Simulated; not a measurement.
# V_O in CaO (Fm-3m), charge +1

Wanted: the geometry of V_O at charge +1 in CaO (Fm-3m), and the states that it brings. We take a cell of 54 host atoms with 1 O taken out.

Program: an electronic-structure code. Level of theory: plane-wave PAW DFT, r2SCAN; relaxation and single points of a defect supercell at fixed charge in a uniform background. Results are calculated unless marked as measured.

## 1. The starting structure

The cell holds 53 atoms: 27 Ca and 26 O. Cell: a = 10.020 Å, b = 10.020 Å, c = 10.020 Å, α = 60.0°, β = 60.0°, γ = 60.0°. It derives from CaO (space group Fm-3m). Nearest the centre at fractional (0.500, 0.500, 0.500): Ca46 at 2.36 Å, Ca50 at 2.36 Å, Ca34 at 2.36 Å, Ca28 at 2.36 Å, Ca44 at 2.36 Å, Ca32 at 2.36 Å, O29 at 3.34 Å, O12 at 3.34 Å. The cell carries charge +1.

Coordinates:

```xyz
53
Lattice="0.0000 7.0852 7.0852 7.0852 0.0000 7.0852 7.0852 7.0852 0.0000" Properties=species:S:1:pos:R:3 pbc="T T T"
Ca    0.0000    0.0000    0.0000
O     2.3617    2.3617    2.3617
Ca    2.3617    2.3617    0.0000
O     4.7235    4.7235    2.3617
Ca    4.7235    4.7235    0.0000
O     7.0852    7.0852    2.3617
Ca    2.3617    0.0000    2.3617
O     4.7235    2.3617    4.7235
Ca    4.7235    2.3617    2.3617
O     7.0852    4.7235    4.7235
Ca    7.0852    4.7235    2.3617
O     9.4469    7.0852    4.7235
Ca    4.7235    0.0000    4.7235
O     7.0852    2.3617    7.0852
Ca    7.0852    2.3617    4.7235
O     9.4469    4.7235    7.0852
Ca    9.4469    4.7235    4.7235
O    11.8086    7.0852    7.0852
Ca    0.0000    2.3617    2.3617
O     2.3617    4.7235    4.7235
Ca    2.3617    4.7235    2.3617
O     4.7235    7.0852    4.7235
Ca    4.7235    7.0852    2.3617
O     7.0852    9.4469    4.7235
Ca    2.3617    2.3617    4.7235
O     4.7235    4.7235    7.0852
Ca    4.7235    4.7235    4.7235
Ca    7.0852    7.0852    4.7235
O     9.4469    9.4469    7.0852
Ca    4.7235    2.3617    7.0852
O     7.0852    4.7235    9.4469
Ca    7.0852    4.7235    7.0852
O     9.4469    7.0852    9.4469
Ca    9.4469    7.0852    7.0852
O    11.8086    9.4469    9.4469
Ca    0.0000    4.7235    4.7235
O     2.3617    7.0852    7.0852
Ca    2.3617    7.0852    4.7235
O     4.7235    9.4469    7.0852
Ca    4.7235    9.4469    4.7235
O     7.0852   11.8086    7.0852
Ca    2.3617    4.7235    7.0852
O     4.7235    7.0852    9.4469
Ca    4.7235    7.0852    7.0852
O     7.0852    9.4469    9.4469
Ca    7.0852    9.4469    7.0852
O     9.4469   11.8086    9.4469
Ca    4.7235    4.7235    9.4469
O     7.0852    7.0852   11.8086
Ca    7.0852    7.0852    9.4469
O     9.4469    9.4469   11.8086
Ca    9.4469    9.4469    9.4469
O    11.8086   11.8086   11.8086
```

Screening for the image-charge correction: ε∞ = 3.85, ε0 = 16.67, computed on the host (DFPT, PBEsol, on the r2SCAN cell), and a cell off the functional's own equilibrium shifts the ionic part.

The relaxed host is scaled by −1.5 % along all axes; the dielectric constants are those of the unstrained host.

The cell's shortest repeat is 10.0 Å.

Spin is on, and the cell's moment is fixed at 1 μB.

## 2. Geometry, r2SCAN

Each atom starts 0.05 Å or so off its site in a random direction: a symmetric start keeps its symmetry, and would miss off-centre moves and Jahn–Teller distortions. Forces are taken at one point at (¼, ¼, ¼). The cell holds 1 electron fewer than the neutral one, with a uniform background that keeps it neutral on the whole. The electron count is odd, so at least one spin is unpaired; this run locks the moment at 1 μB.

Contents of qp1_M1.relax/input.yaml:

```yaml
crystal:
  lattice:
    - [0.0, 2.361727, 2.361727]
    - [2.361727, 0.0, 2.361727]
    - [2.361727, 2.361727, 0.0]
  atoms:
    - { symbol: Ca, position: [0.0, 0.0, 0.0] }
    - { symbol: O, position: [0.5, 0.5, 0.5] }
  supercell: [3, 3, 3]
  defects: [{ vacancy: 27 }]
total_charge: 1
basis:
  ecutwfc: 500
  xc_grid: 2
hamiltonian:
  xc: r2scan
  pseudopotentials: { kind: paw, paw: { folder: soft_1 } }
kpoints:
  mp_grid: { grid: [1, 1, 1], shift: [0.25, 0.25, 0.25] }
magnetization:
  spin_polarized: true
  initial_magnetization: 1
  spin_locking: { lock_magnetization: hard }
scf:
  occupations: { method: fixed }
  max_iter: 60
output:
  forces: true
  charged_corrections: { epsilon: 3.85, static_epsilon: 16.67 }
relax:
  f_tol: 0.02
  max_steps: 80
  random_displacement: { amplitude: 0.05, seed: 979 }
checkpoint:
  write: "../qp1_M1.relax.run"
  compress: false
  write_wavefunctions: true
  write_every: 100000
```

Command:

```
$ dft run input.yaml --threads 4 --pin off --max-ram 15073MiB --backend cpu --events-out ev --progress --plain --runs-dir out
```

Numbers of over 12 decimals in the logs are rounded to 6 here.

What it wrote:

```text
[... repeated set-up lines and file paths are left out, and long positions are rounded to six places ...]
Warning: This run holds its total moment fixed (magnetization.spin_locking.lock_magnetization: hard) and mixes its density by anderson or broyden (scf.mixing.algorithm, typed or taken by auto). [...]
Engine: dft, aarch64-unknown-linux-gnu
Pseudopotentials: kind: paw
Pseudopotential: Ca, paw, valence charge 10, recommended cutoff 500 eV (meta_gga), soft_1/Ca.paw
Pseudopotential: O, paw, valence charge 6, recommended cutoff 500 eV (meta_gga), soft_1/O.paw
Functional definition: r2SCAN
  parameter k0 = 0.174
  parameter k1 = 0.065
  parameter a1 = 4.9479
  exchange = r2scan_x(k0 = k0, k1 = k1, a1 = a1)
  correlation = r2scan_c
Crystal: 53 atoms, lattice volume = 711.349 Å³
Basis set: ecut = 500 eV, 18149 PW (Γ), exchange–correlation on 150×150×150 points (8 copies of the dense FFT grid, shifted against one another)
Bands: 266, of which v1, the nominal top of the filled ones, is band 213 counted from 1 (212 counted from 0)
Symmetry: 1 space group operations
k-points: 1
Non-local potential: Ca, projectors of the file, l = 0: 3, l = 1: 2, l = 2: 2
Non-local potential: O, projectors of the file, l = 0: 2, l = 1: 2, l = 2: 1
PAW form: soft (Blöchl's): semilocal exchange-correlation on the pseudo side does not see the compensation charge
PAW frozen core: Ca, regenerated for the run's functional (the file was generated under x = pbe(κ = 0.804, μ = 0.219515), c = pbe(β = 0.066725))
PAW frozen core: O, regenerated for the run's functional (the file was generated under x = pbe(κ = 0.804, μ = 0.219515), c = pbe(β = 0.066725))
PAW one-centre angular grid: Ca, 302 points (default); XC on 160 Gauss nodes
PAW one-centre angular grid: O, 302 points (default); XC on 160 Gauss nodes
Initial density: superposition of atomic densities (chi_scale 0.1, normalization cell, long waves kept (reshape's long-wave potential 0.31 eV rms))
Starting moments: Σ|m| = 1 μB on 53 of 53 sites
Initial wavefunctions: pseudopotential atomic-orbital guess
Functional: x = r2scan, c = r2scan; τ floored in thin density (d = 2e-4 eV/Å³)
SCF iter   1: F=—  HF=-64079.815695 eV  |F-HF|=—  |Δ(HF+E_count)|=         —  Δρ=4.31e-2 (↑4.30e-2 ↓4.31e-2)  dr2=4.72e1  dr2_τ=3.18e-1  dr2_m=5.60e-2  M=1.000 μB ∫|m|=1.060 μB  β_m=1.20  ethr=3.10e-3  ⟨swp⟩=11.0  Hψ=2846  notcnv=0  defer=98
preconditioner: auto → Resta (q_TF=auto, 2.504 Å⁻¹)  ε∞=3.1  [insulator: Δε(μ)=0.785 eV  Ē_g=18.523 eV  n_scr=168 (ndim 8)  ℏωp=26.8 eV  f_vac=0.000  ε∞_Penn≈3.1]
spin=Collinear: Resta preconditioning applied to the charge; magnetization (m = ρ↑ − ρ↓) channel mixes plain (no charge-response kernel on spin).
SCF iter   2: F=—  HF=-64075.599526 eV  |F-HF|=—  |Δ(HF+E_count)|=    4.22e0  Δρ=1.97e-2 (↑1.97e-2 ↓1.96e-2)  dr2=1.13e1  dr2_τ=1.98e-1  dr2_m=1.36e-3  M=1.000 μB ∫|m|=1.132 μB  β_m=1.20  ethr=3.10e-3  ⟨swp⟩=3.5  Hψ=1013  notcnv=0  defer=102  κ⁻¹=1.0e0(r=1)
SCF iter   3: F=—  HF=-64075.191073 eV  |F-HF|=—  |Δ(HF+E_count)|=   4.08e-1  Δρ=1.23e-2 (↑1.23e-2 ↓1.23e-2)  dr2=4.75e0  dr2_τ=5.82e-2  dr2_m=1.93e-4  M=1.000 μB ∫|m|=1.072 μB  β_m=1.20  ethr=2.66e-3  ⟨swp⟩=3.5  Hψ=939  notcnv=0  defer=100  κ⁻¹=4.2e-2(r=2)
SCF iter   4: F=—  HF=-64076.338614 eV  |F-HF|=—  |Δ(HF+E_count)|=    1.15e0  Δρ=4.62e-3 (↑4.62e-3 ↓4.62e-3)  dr2=4.81e-1  dr2_τ=8.77e-3  dr2_m=4.26e-4  M=1.000 μB ∫|m|=1.029 μB  β_m=1.20  ethr=1.12e-3  ⟨swp⟩=2.5  Hψ=877  notcnv=0  defer=100  κ⁻¹=7.4e-3(r=3)
SCF iter   5: F=—  HF=-64076.483555 eV  |F-HF|=—  |Δ(HF+E_count)|=   1.45e-1  Δρ=2.93e-3 (↑2.90e-3 ↓2.93e-3)  dr2=1.29e-1  dr2_τ=3.68e-3  dr2_m=2.75e-5  M=1.000 μB ∫|m|=1.031 μB  β_m=1.20  ethr=1.13e-4  ⟨swp⟩=5.0  Hψ=875  notcnv=0  defer=103  κ⁻¹=9.4e-4(r=4)
SCF iter   6: F=—  HF=-64076.524024 eV  |F-HF|=—  |Δ(HF+E_count)|=   4.05e-2  Δρ=5.13e-4 (↑5.13e-4 ↓4.60e-4)  dr2=4.11e-3  dr2_τ=1.32e-4  dr2_m=9.73e-5  M=1.000 μB ∫|m|=1.038 μB  β_m=1.20  ethr=3.04e-5  ⟨swp⟩=3.0  Hψ=877  notcnv=0  defer=102  κ⁻¹=1.1e-4(r=5)
SCF iter   7: F=—  HF=-64076.524654 eV  |F-HF|=—  |Δ(HF+E_count)|=   6.30e-4  Δρ=2.64e-4 (↑2.64e-4 ↓2.63e-4)  dr2=7.74e-4  dr2_τ=5.23e-5  dr2_m=4.80e-6  M=1.000 μB ∫|m|=1.032 μB  β_m=1.20  ethr=9.66e-7  ⟨swp⟩=3.0  Hψ=673  notcnv=0  defer=103  κ⁻¹=1.7e-5(r=6)
SCF iter   8: F=—  HF=-64076.525462 eV  |F-HF|=—  |Δ(HF+E_count)|=   8.08e-4  Δρ=1.63e-4 (↑1.63e-4 ↓1.58e-4)  dr2=2.53e-4  dr2_τ=1.82e-5  dr2_m=2.68e-6  M=1.000 μB ∫|m|=1.031 μB  β_m=1.20  ethr=1.82e-7  ⟨swp⟩=2.0  Hψ=848  notcnv=0  defer=103  κ⁻¹=4.5e-6(r=7)
SCF iter   9: F=—  HF=-64076.525875 eV  |F-HF|=—  |Δ(HF+E_count)|=   4.12e-4  Δρ=3.69e-5 (↑3.48e-5 ↓3.69e-5)  dr2=1.70e-5  dr2_τ=5.72e-7  dr2_m=2.34e-7  M=1.000 μB ∫|m|=1.032 μB  β_m=1.20  ethr=5.95e-8  ⟨swp⟩=2.0  Hψ=865  notcnv=0  defer=103  κ⁻¹=4.8e-7(r=8)
SCF iter  10: F=-64076.525873 eV  HF=-64076.525873 eV  |F-HF|=1.27e-7  |Δ(HF+E_count)|=   1.52e-6  Δρ=1.28e-5 (↑1.28e-5 ↓1.19e-5)  dr2=3.13e-6  dr2_τ=4.37e-8  dr2_m=3.37e-8  M=1.000 μB ∫|m|=1.032 μB  ethr=2.35e-9  ⟨swp⟩=3.0  Hψ=1257  notcnv=0
SCF 1 converged in 10 iterations: F = -64076.525873 eV  dr2 = 3.13e-6
  greatest PAW one-centre occupation: 0.995 electrons in one spin orbital (limit 2), on the Ca atom at site 27 (counted from 0), in its partial waves of l = 0
relax step   1: F+E_penalty+E_count = -64076.52587319 eV  Δ(F+E_penalty+E_count) = +0.000e0 eV  max|allowed force component| = 1.630e0 eV/Å  Δτ_max = 0.0000 Å  (10 SCF iters, dr2 threshold 1.00e-5 eV, accepted)
[... the SCF cycles and remarks between the steps are left out from here to the last step ...]
relax step   2: F+E_penalty+E_count = -64077.31318325 eV  Δ(F+E_penalty+E_count) = -7.873e-1 eV  max|allowed force component| = 9.701e-1 eV/Å  Δτ_max = 0.1949 Å  (7 SCF iters, dr2 threshold 1.00e-4 eV, accepted)
relax step   3: F+E_penalty+E_count = -64077.59961365 eV  Δ(F+E_penalty+E_count) = -2.864e-1 eV  max|allowed force component| = 1.148e-2 eV/Å  Δτ_max = 0.0724 Å  (7 SCF iters, dr2 threshold 5.88e-5 eV, accepted)
iter 1 solved again at ethr=2.56e-9 eV; its pass at ethr=3.10e-3 eV (dr2=1.09e-5 eV) is discarded
SCF iter   1: F=—  HF=-64077.599610 eV  |F-HF|=—  |Δ(HF+E_count)|=         —  Δρ=3.10e-5 (↑3.07e-5 ↓3.10e-5)  dr2=1.09e-5  dr2_τ=4.91e-7  dr2_m=4.50e-8  M=1.000 μB ∫|m|=1.030 μB  β_m=1.20  ethr=2.56e-9  ⟨swp⟩=1.0  Hψ=1384  notcnv=0  defer=98
SCF iter   2: F=—  HF=-64077.599612 eV  |F-HF|=—  |Δ(HF+E_count)|=   2.11e-6  Δρ=2.24e-5 (↑2.24e-5 ↓2.24e-5)  dr2=6.14e-6  dr2_τ=2.64e-7  dr2_m=1.72e-9  M=1.000 μB ∫|m|=1.030 μB  β_m=1.20  ethr=2.56e-9  ⟨swp⟩=2.0  Hψ=600  notcnv=0  defer=98  κ⁻¹=1.0e0(r=1)
SCF iter   3: F=—  HF=-64077.599616 eV  |F-HF|=—  |Δ(HF+E_count)|=   4.03e-6  Δρ=4.92e-6 (↑4.84e-6 ↓4.92e-6)  dr2=5.36e-7  dr2_τ=1.16e-8  dr2_m=1.21e-8  M=1.000 μB ∫|m|=1.030 μB  β_m=1.20  ethr=1.44e-9  ⟨swp⟩=2.0  Hψ=836  notcnv=0  defer=99  κ⁻¹=2.3e-2(r=2)
SCF iter   4: F=—  HF=-64077.599616 eV  |F-HF|=—  |Δ(HF+E_count)|=   9.06e-8  Δρ=2.83e-6 (↑2.78e-6 ↓2.83e-6)  dr2=1.81e-7  dr2_τ=1.84e-9  dr2_m=1.93e-9  M=1.000 μB ∫|m|=1.030 μB  β_m=1.20  ethr=1.26e-10  ⟨swp⟩=2.0  Hψ=703  notcnv=0  defer=99  κ⁻¹=1.8e-2(r=3)
SCF iter   5: F=-64077.599616 eV  HF=-64077.599616 eV  |F-HF|=5.00e-9  |Δ(HF+E_count)|=   1.65e-8  Δρ=1.06e-6 (↑1.06e-6 ↓1.06e-6)  dr2=2.55e-8  dr2_τ=4.62e-10  dr2_m=4.92e-11  M=1.000 μB ∫|m|=1.030 μB  ethr=2.35e-11  ⟨swp⟩=3.0  Hψ=1390  notcnv=0
SCF 4 converged in 5 iterations: F = -64077.599616 eV  dr2 = 2.55e-8
relax step   4: F+E_penalty+E_count = -64077.59961591 eV  Δ(F+E_penalty+E_count) = -2.257e-6 eV  max|allowed force component| = 1.115e-2 eV/Å  Δτ_max = 0.0000 Å  (5 SCF iters, accepted)
NSCF: frozen V_eff on 1 k-points
the band table was solved once a step of the walk had ended and its energy, with any forces and stress, was formed, with the checks that follow a solve (2418 applications of the Hamiltonian). They found nothing against the state; [...]
iter 1 solved again at ethr=5.99e-12 eV; its pass at ethr=3.10e-3 eV (dr2=2.55e-8 eV) is discarded
SCF iter   1: F=—  HF=-64077.599616 eV  |F-HF|=—  |Δ(HF+E_count)|=         —  Δρ=1.06e-6 (↑1.06e-6 ↓1.06e-6)  dr2=2.55e-8  dr2_τ=4.62e-10  dr2_m=4.92e-11  M=1.000 μB ∫|m|=1.030 μB  β_m=1.20  ethr=5.99e-12  ⟨swp⟩=1.0  Hψ=1476  notcnv=0
SCF iter   2: F=-64077.599616 eV  HF=-64077.599616 eV  |F-HF|=2.18e-9  |Δ(HF+E_count)|=  2.11e-10  Δρ=7.75e-7 (↑7.74e-7 ↓7.75e-7)  dr2=1.44e-8  dr2_τ=2.21e-10  dr2_m=1.95e-12  M=1.000 μB ∫|m|=1.030 μB  ethr=5.99e-12  ⟨swp⟩=2.0  Hψ=965  notcnv=0
SCF 5 converged in 2 iterations: F = -64077.599616 eV  dr2 = 1.44e-8
NSCF: frozen V_eff on 1 k-points
the band table was solved once a step of the walk had ended and its energy, with any forces and stress, was formed, with the checks that follow a solve (1721 applications of the Hamiltonian). They found nothing against the state; [...]
SCF converged after 2 iterations
Stability not checked: this state was not tested for a lower state beside it, because the mixer in use, unlike msr1, does not test its closes by its own steps (another_mixer; see scf.mixing.algorithm and scf.lower_state_search)
Magnetization: 1.0000 μB (213.0000 up, 212.0000 down)
Absolute magnetization: 1.0327 μB (∫|ρ↑−ρ↓|, with the PAW one-centre terms)
Spin contamination: 0.0009 ħ² per cell (⟨S²⟩ above its minimum at these occupations)
Per-site moments (μB) at R_I (Å): [(0.000689259, 0.973098), (4.285671123818439e-5, 0.972485), (0.000520734, 0.972485), [... 50 left out ...]
Free energy (F): -64077.599616 eV
Harris-Foulkes:  -64077.599616 eV  (|F-HF|=2.18e-9)
Internal energy: -64077.599616 eV  (E = F + TS)
E sigma→0 (E₀):  -64077.599616 eV
Fermi energy:    9.668458 (↑ 9.668458, ↓ 7.765686) eV
--- Per-component energies (eV) ---
  E_band       = -2837.237448
  E_kinetic    = 11385.153365
  E_local      = -23669.501760  (includes V_loc(G=0)·N_el)
  E_nonlocal   = 3767.909859
  E_hartree    = 7932.388341
  E_xc         = -5336.503527
  E_vxc        = -7595.871437  (∫ρ·V_xc dr)
  E_paw        = -27807.029525  (= ΣΔE_a)
  E_vpaw       = -3053.914841  (= ΣTr[D̂ρ^β])
  E_aug_tail   = 0.007421  (compensation charges beyond the density's cutoff)
  E_vtau       = 464.201621  (kinetic-family band-sum trace: ∫τ·v_τ [+ j·A + Jᵃ·Aᵃ] dr)
  E_ewald      = -30343.235350
  E_core_change = -6.788439  (= ΣΔE_core)
  E_smearing   = -0.000000  (= −TS)
  E_closure    = 0.000000  (closes the sum)
  E_deformation_potential = 20.076680  (in the stress; not in F)
  Σ components = -64077.599616   (vs F -64077.599616, Δ=0.00e0)
--- Forces (eV/Å), atoms counted from 1 ---
  atom   1  Ca    -0.00183093     0.00281125     0.00237692
  atom   2  O      0.00041706     0.00042014     0.00418464
  [... 9 atoms left out ...]
  atom  12  O     -0.00095372     0.00345044     0.00325455
  [... 3 atoms left out ...]
  atom  16  O     -0.00156773     0.00337897     0.00579443
  [... 11 atoms left out ...]
  atom  28  Ca    -0.00949041     0.00066210    -0.00965496
  atom  29  O     -0.00094352    -0.00806083     0.00882065
  [... 1 atom left out ...]
  atom  31  O     -0.00284093     0.00140662     0.00193146
  atom  32  Ca    -0.00674934    -0.00657279    -0.00554163
  [... 1 atom left out ...]
  atom  34  Ca     0.00551500     0.01206159     0.00726286
  [... 9 atoms left out ...]
  atom  44  Ca    -0.00456601    -0.00184611    -0.01014269
  [... 1 atom left out ...]
  atom  46  Ca     0.00627703     0.00744940     0.00194495
  [... 3 atoms left out ...]
  atom  50  Ca     0.01001639     0.00846284     0.00391737
  [... 3 atoms left out ...]
  max |Σ_I F_I| component: 7.82e-2 eV/Å
--- Charged-cell corrections in eV (Makov–Payne, q = +1.000 e, ε = 16.670) ---
  F (periodic)     = -64077.599616  (uncorrected; the corrections below are reported, never added to it)
  E_corr1          = +0.139743  (monopole, q²α_M/2εL)
  F Makov-Payne    = -64077.459872  (F + E_corr1; no measured alignment; for a localised charge, not one spread in a band: unchecked)
  no potential alignment in this run, which stands beside a crystal: run the host's input off dft write-host-input, and read the two finished runs by dft place-levels (neither reads a slab, a wire or a sheet, whose cell leaves a vacuum)
--- Band table (eV) ---
  k-point 0 ↑: bands = ["-31.0951", "-31.0648", "-31.0623", "-31.0609", [... 258 left out ...] "16.4745", "16.4752", "16.5005", "16.5670"]
  k-point 0 ↓: bands = ["-31.0635", "-31.0337", "-31.0305", "-31.0291", [... 258 left out ...] "16.4970", "16.4976", "16.5196", "16.5759"]
--- Relaxed structure (4 steps of the walk, 4 accepted, 0 SCFs on fresh bases) ---
  F+E_penalty+E_count = -64077.59961591 eV   max|allowed force component| = 1.115e-2 eV/Å
  atoms:
    - { symbol: Ca, position: [0.001182, -0.000358, 0.000524] }
    - { symbol: O, position: [0.167558, 0.165997, 0.166984] }
    [... 9 atoms left out ...]
    - { symbol: O, position: [0.170273, 0.499639, 0.831360] }
    [... 3 atoms left out ...]
    - { symbol: O, position: [0.170235, 0.830485, 0.500531] }
    [... 11 atoms left out ...]
    - { symbol: Ca, position: [0.327782, 0.326341, 0.673753] }
    - { symbol: O, position: [0.501191, 0.499517, 0.831420] }
    [... 1 atom left out ...]
    - { symbol: O, position: [0.501152, 0.830509, 0.169673] }
    - { symbol: Ca, position: [0.327809, 0.673005, 0.327064] }
    [... 1 atom left out ...]
    - { symbol: Ca, position: [0.327799, 0.673083, 0.673891] }
    [... 9 atoms left out ...]
    - { symbol: Ca, position: [0.674599, 0.326245, 0.327026] }
    [... 1 atom left out ...]
    - { symbol: Ca, position: [0.674631, 0.326330, 0.673857] }
    [... 3 atoms left out ...]
    - { symbol: Ca, position: [0.674633, 0.673036, 0.327121] }
    [... 3 atoms left out ...]
```

The job ended after 2.6 min (4 threads of Arm Neoverse V2, shared host; peak memory 3 GiB).

Relaxation path:

```tsv
step	energy less that of the first step (eV)	largest force component (eV/Å)
1	0.0000	1.6299
2	-0.7873	0.9701
3	-1.0737	0.0115
4	-1.0737	0.0112
```

The atoms that moved most (Å, from the sites as typed, ahead of the random displacement, the mean shift of all atoms taken out):

```tsv
atom	dx	dy	dz	length
Ca34	0.096	0.000	0.000	0.096
Ca44	-0.096	-0.001	0.000	0.096
Ca50	0.000	0.000	0.096	0.096
Ca32	0.000	-0.096	0.000	0.096
Ca46	0.000	0.095	0.001	0.095
Ca28	0.000	-0.001	-0.095	0.095
O33	-0.017	0.000	-0.018	0.025
O43	0.018	0.001	-0.018	0.025
```

The largest force component ends at 0.0111 eV/Å, within the tolerance of 0.02 eV/Å. The energy fell by 1.07 eV, counted from the randomly displaced start.

Neighbours of the ideal centre at the end:

```tsv
atom	distance (Å)
Ca32	2.445
Ca28	2.451
Ca44	2.457
Ca34	2.458
Ca50	2.463
Ca46	2.469
O10	3.302
O26	3.306
O16	3.308
O22	3.311
O31	3.311
O12	3.312
O43	3.319
O24	3.320
O33	3.320
O39	3.324
```

[end of part 1 of 2]

[Logs are printed without paths, hosts, clocks, repeated set-up lines and the standing remarks that a program may print on its own settings, such as how far it seeks lower states.]

[Hosts, paths, dates, database ids (printed as entryN), source tags and the programs' standing remarks are cut or masked in the printed files.]

[A defect's name tells the site on which it was built; relaxed atoms can leave that site.]

[For some hosts the program warned that the k-mesh of the response run may be too coarse for force constants and the static dielectric constant; such warnings are not shown here.]
